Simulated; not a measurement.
# Collinear magnetic orders of FeGe, part 2 of 2

Wanted: the moments of FeGe and the energy of each order that was tried.

Plane-wave spin-polarised DFT; first run at PBEsol; each input names its own settings.

So far, largest site moment (μB): step 2 (run 1 (ferro ++++)) 1.17; step 3 (start 2: antiferro ++−−) 0.845; step 4 (order 3, typed as antiferro q=(0,0,1/2) +−+−+−+−) 1.39.

The database entry behind the starting cell differs from later determinations by our own check (about 0.2 % short), so it need not match the best structure at ambient conditions.

In doubt: warnings of the run leave room for a lower electronic state (step 7), so energies may not be the lowest and differences between runs may mislead.

### Step 5. Start 4: antiferro q=(1/2,1/2,1/2) +−+−+−+−

Level of this step: PBEsol; plane-wave spin-polarised DFT, collinear, default PAW files, self-consistent single point.

This order needs a doubled cell of 16 atoms.

This run holds the same structure in another cell (a 4.689 → 9.378 Å, b 4.689 → 6.631 Å, c 9.378 → 6.631 Å, α 90.0 → 60.0°, β 90.0 → 45.0°, γ 90.0 → 45.0°).

The input, input.yaml:

```yaml
crystal:
  lattice:
    - [9.378, 0.0, 0.0]
    - [4.689, 4.689, 0.0]
    - [4.689, 0.0, 4.689]
  atoms:
    - { symbol: Fe, position: [0.9325, 0.135, 0.135], spin: 2.8 }
    - { symbol: Fe, position: [0.4325, 0.135, 0.135], spin: -2.8 }
    - { symbol: Fe, position: [0.4325, 0.865, 0.635], spin: 2.8 }
    - { symbol: Fe, position: [0.9325, 0.865, 0.635], spin: -2.8 }
    - { symbol: Fe, position: [0.7025, 0.365, 0.865], spin: 2.8 }
    - { symbol: Fe, position: [0.2025, 0.365, 0.865], spin: -2.8 }
    - { symbol: Fe, position: [0.9325, 0.635, 0.365], spin: 2.8 }
    - { symbol: Fe, position: [0.4325, 0.635, 0.365], spin: -2.8 }
    - { symbol: Ge, position: [0.579, 0.842, 0.842] }
    - { symbol: Ge, position: [0.079, 0.842, 0.842] }
    - { symbol: Ge, position: [0.079, 0.158, 0.342] }
    - { symbol: Ge, position: [0.579, 0.158, 0.342] }
    - { symbol: Ge, position: [0.763, 0.658, 0.158] }
    - { symbol: Ge, position: [0.263, 0.658, 0.158] }
    - { symbol: Ge, position: [0.579, 0.342, 0.658] }
    - { symbol: Ge, position: [0.079, 0.342, 0.658] }
magnetization:
  spin_polarized: true
kpoints:
  mp_grid: { grid: [5, 10, 10] }
hamiltonian:
  xc: pbesol
scf:
  occupations: { method: fermi_dirac, width: 0.05 }
checkpoint:
  write: ground.run
  compress: false
  write_wavefunctions: false
  write_every: 100000
```

The run is started by

```bash
dft run input.yaml --threads 8 --pin off --max-ram 15360MiB --backend cpu --events-out ev --progress --plain --runs-dir out
```

Numbers of over 12 decimals in the logs are rounded to 6 here.

The program printed:

```text
Engine: dft, aarch64-unknown-linux-gnu
Pseudopotentials: kind: paw
Pseudopotential: Fe, paw, valence charge 16, recommended cutoff 420 eV (normal), Fe.paw
Pseudopotential: Ge, paw, valence charge 14, recommended cutoff 420 eV (normal), Ge.paw
Functional definition: PBEsol
  exchange = pbesol_x
  correlation = pbesol_c
Crystal: 16 atoms, lattice volume = 206.191 Å³
Basis set: ecut = 420 eV, 4015 PW (Γ)
Bands: 158, of which v1, the nominal top of the filled ones, is band 120 counted from 1 (119 counted from 0)
Symmetry: 3 space group operations
[...]
SCF iter  37: F=-69621.127908 eV  HF=-69621.127908 eV  |F-HF|=7.71e-10  |Δ(HF+E_count)|=   1.85e-9  Δρ=3.23e-7 (↑3.23e-7 ↓3.23e-7)  dr2=7.09e-10  dr2_m=3.96e-11  M=0.000 μB ∫|m|=0.000 μB  β_m=0.93  ethr=3.51e-12  ⟨swp⟩=2.0  Hψ=21244  notcnv=0  defer=2122
SCF iter  38: F=-69621.127908 eV  HF=-69621.127908 eV  |F-HF|=2.24e-8  |Δ(HF+E_count)|=  5.97e-10  Δρ=1.51e-6 (↑1.51e-6 ↓1.51e-6)  dr2=2.28e-8  dr2_m=1.59e-12  M=0.000 μB ∫|m|=0.000 μB  ethr=1.00e-12  ⟨swp⟩=1.0  Hψ=27718  notcnv=0
SCF 1 converged in 38 iterations: F = -69621.127908 eV  dr2 = 2.28e-8
[...]
```

Wall time 8.3 min (8 threads of Arm Neoverse V1, shared host); peak memory 5.6 GiB.

The run was cut off at the time limit after its SCF loop had closed; no result of it is taken.

### Step 6. Order 5, typed as antiferro q=(0,1/2,1/2) +−+−+−+−

This order needs a doubled cell of 16 atoms.

This run holds the same structure in another cell (b 4.689 → 9.378 Å, c 9.378 → 6.631 Å, α 90.0 → 45.0°).

The input, input.yaml:

```yaml
crystal:
  lattice:
    - [4.689, 0.0, 0.0]
    - [0.0, 9.378, 0.0]
    - [0.0, 4.689, 4.689]
  atoms:
    - { symbol: Fe, position: [0.135, 0.0, 0.135], spin: 2.8 }
    - { symbol: Fe, position: [0.135, 0.5, 0.135], spin: -2.8 }
    - { symbol: Fe, position: [0.365, 0.115, 0.635], spin: 2.8 }
    - { symbol: Fe, position: [0.365, 0.615, 0.635], spin: -2.8 }
    - { symbol: Fe, position: [0.635, 0.75, 0.865], spin: 2.8 }
    - { symbol: Fe, position: [0.635, 0.25, 0.865], spin: -2.8 }
    - { symbol: Fe, position: [0.865, 0.135, 0.365], spin: 2.8 }
    - { symbol: Fe, position: [0.865, 0.635, 0.365], spin: -2.8 }
    - { symbol: Ge, position: [0.842, 0.0, 0.842] }
    - { symbol: Ge, position: [0.842, 0.5, 0.842] }
    - { symbol: Ge, position: [0.658, 0.908, 0.342] }
    - { symbol: Ge, position: [0.658, 0.408, 0.342] }
    - { symbol: Ge, position: [0.342, 0.25, 0.158] }
    - { symbol: Ge, position: [0.342, 0.75, 0.158] }
    - { symbol: Ge, position: [0.158, 0.842, 0.658] }
    - { symbol: Ge, position: [0.158, 0.342, 0.658] }
magnetization:
  spin_polarized: true
kpoints:
  mp_grid: { grid: [10, 5, 10] }
hamiltonian:
  xc: pbesol
scf:
  occupations: { method: fermi_dirac, width: 0.05 }
checkpoint:
  write: ground.run
  compress: false
  write_wavefunctions: false
  write_every: 100000
```

The program printed:

```text
Engine: dft, aarch64-unknown-linux-gnu
Pseudopotentials: kind: paw
Pseudopotential: Fe, paw, valence charge 16, recommended cutoff 420 eV (normal), Fe.paw
Pseudopotential: Ge, paw, valence charge 14, recommended cutoff 420 eV (normal), Ge.paw
Functional definition: PBEsol
  exchange = pbesol_x
  correlation = pbesol_c
Crystal: 16 atoms, lattice volume = 206.191 Å³
Basis set: ecut = 420 eV, 4007 PW (Γ)
Bands: 158, of which v1, the nominal top of the filled ones, is band 120 counted from 1 (119 counted from 0)
Symmetry: 1 space group operations
[...]
SCF iter  20: F=—  HF=-69621.369445 eV  |F-HF|=—  |Δ(HF+E_count)|=   1.24e-8  Δρ=1.66e-6 (↑1.66e-6 ↓1.66e-6)  dr2=1.83e-8  dr2_m=3.23e-10  M=0.000 μB ∫|m|=10.328 μB  β_m=0.56  ethr=4.35e-11  ⟨swp⟩=2.0  Hψ=49964  notcnv=0  defer=6157
SCF iter  21: F=-69621.369445 eV  HF=-69621.369445 eV  |F-HF|=1.50e-8  |Δ(HF+E_count)|=   2.11e-9  Δρ=1.35e-6 (↑1.35e-6 ↓1.35e-6)  dr2=1.51e-8  dr2_m=1.96e-10  M=0.000 μB ∫|m|=10.328 μB  ethr=7.61e-12  ⟨swp⟩=1.0  Hψ=89287  notcnv=0
SCF 1 converged in 21 iterations: F = -69621.369445 eV  dr2 = 1.51e-8
[...]
```

Wall time 8.3 min (8 threads); peak memory 8.8 GiB.

The run was cut off at the time limit after its SCF loop had closed; no result of it is taken.

### Step 7. Order 6, typed as antiferro q=(0,1/2,1/2) +−+−−++−

A self-consistent run from these starting moments shows which magnetic state they lead to.

The cell is doubled to 16 atoms to hold this order.

This run holds the same structure in another cell (b 4.689 → 9.378 Å, c 9.378 → 6.631 Å, α 90.0 → 45.0°).

input.yaml: that of step 6 with these lines changed.

```diff
@@ -10,4 +10,4 @@
     - { symbol: Fe, position: [0.365, 0.615, 0.635], spin: -2.8 }
-    - { symbol: Fe, position: [0.635, 0.75, 0.865], spin: 2.8 }
-    - { symbol: Fe, position: [0.635, 0.25, 0.865], spin: -2.8 }
+    - { symbol: Fe, position: [0.635, 0.75, 0.865], spin: -2.8 }
+    - { symbol: Fe, position: [0.635, 0.25, 0.865], spin: 2.8 }
     - { symbol: Fe, position: [0.865, 0.135, 0.365], spin: 2.8 }
```

The program printed:

```text
[...]
Crystal: 16 atoms, lattice volume = 206.191 Å³
Basis set: ecut = 420 eV, 4007 PW (Γ)
Bands: 158, of which v1, the nominal top of the filled ones, is band 120 counted from 1 (119 counted from 0)
Symmetry: 2 space group operations
[...]
k-points: 156 of 500 (time reversal used)
[...]
Starting moments: Σ|m| = 22.4 μB on 8 of 16 sites
[...]
Free energy (F): -69621.369445 eV
[...]
Internal energy: -69621.229675 eV  (E = F + TS)
E sigma→0 (E₀):  -69621.299560 eV
Entropy (-TS):   -0.139770 eV (-8.736 meV/atom)
Fermi energy:    16.573206 eV
[...]
[key lines of the parts left out:]
SCF converged after 16 iterations
Magnetization: 0.0000 μB (120.0000 up, 120.0000 down)
```

Wall time 4 min (8 threads); peak memory 5.9 GiB.

The run ends antiferromagnetic, with moments up to 1.38 μB, 15.3 meV an atom above the first run in free energy.

### Step 8. Energies of the orders

Lowest of the starts tried; no proof of the ground state. Ranking, by row:

```tsv
typed order	final state	order kept	energy over the lowest (meV an atom)	energy (meV a magnetic atom)	largest moment (μB)	net moment (μB a cell)	atoms
ferro ++++	ferromagnetic	yes	0	0	1.169	4.255	8
antiferro q=(0,0,1/2) +-+-+-+-	antiferromagnetic	yes	12.51	25.01	1.389	0	16
antiferro q=(0,1/2,1/2) +-+--++-	antiferromagnetic	yes	15.3	30.59	1.384	0	16
antiferro ++--	antiferromagnetic	yes	26.82	53.64	0.845	0	8
```

### Step 9. Summary of results

```yaml
lowest_state_found: ferromagnetic (typed ferro ++++)
largest_site_moment_in_that_state: 1.17 μB
net_moment_a_cell_in_that_state: 4.25 μB
next_state: antiferromagnetic, 25.0 meV a magnetic atom higher
```

Of the runs that finished, the ferromagnetic state from the start «ferro ++++» lies lowest, with moments up to 1.17 μB, 25 meV a magnetic atom below the next, an antiferromagnetic state. Not in the ranking, since the run did not finish: «antiferro q=(1/2,1/2,1/2) +−+−+−+−» and «antiferro q=(0,1/2,1/2) +−+−+−+−».

To bear in mind: Only free energies at a smearing of 0.05 eV are compared; with states at the Fermi level the differences shift at zero width. Only 4 distinct collinear end states were compared; further patterns, canted and longer-period orders are not in the ranking. The cell is a database entry; whether it is the phase that this substance takes at low temperature was not checked, so the results belong to this structure alone.

[Logs and program files are shortened in this print: banners, set-up blocks, solver, clock and traceback lines can be left out without a mark of their own.]

[Logs are printed without paths, hosts, clocks, repeated set-up lines and the standing remarks that a program may print on its own settings, such as how far it seeks lower states.]

[Hosts, paths, dates, database ids (printed as entryN), source tags and the programs' standing remarks are cut or masked in the printed files.]

[Where a cell is said to come from a database of computed structures, the database is the Materials Project.]
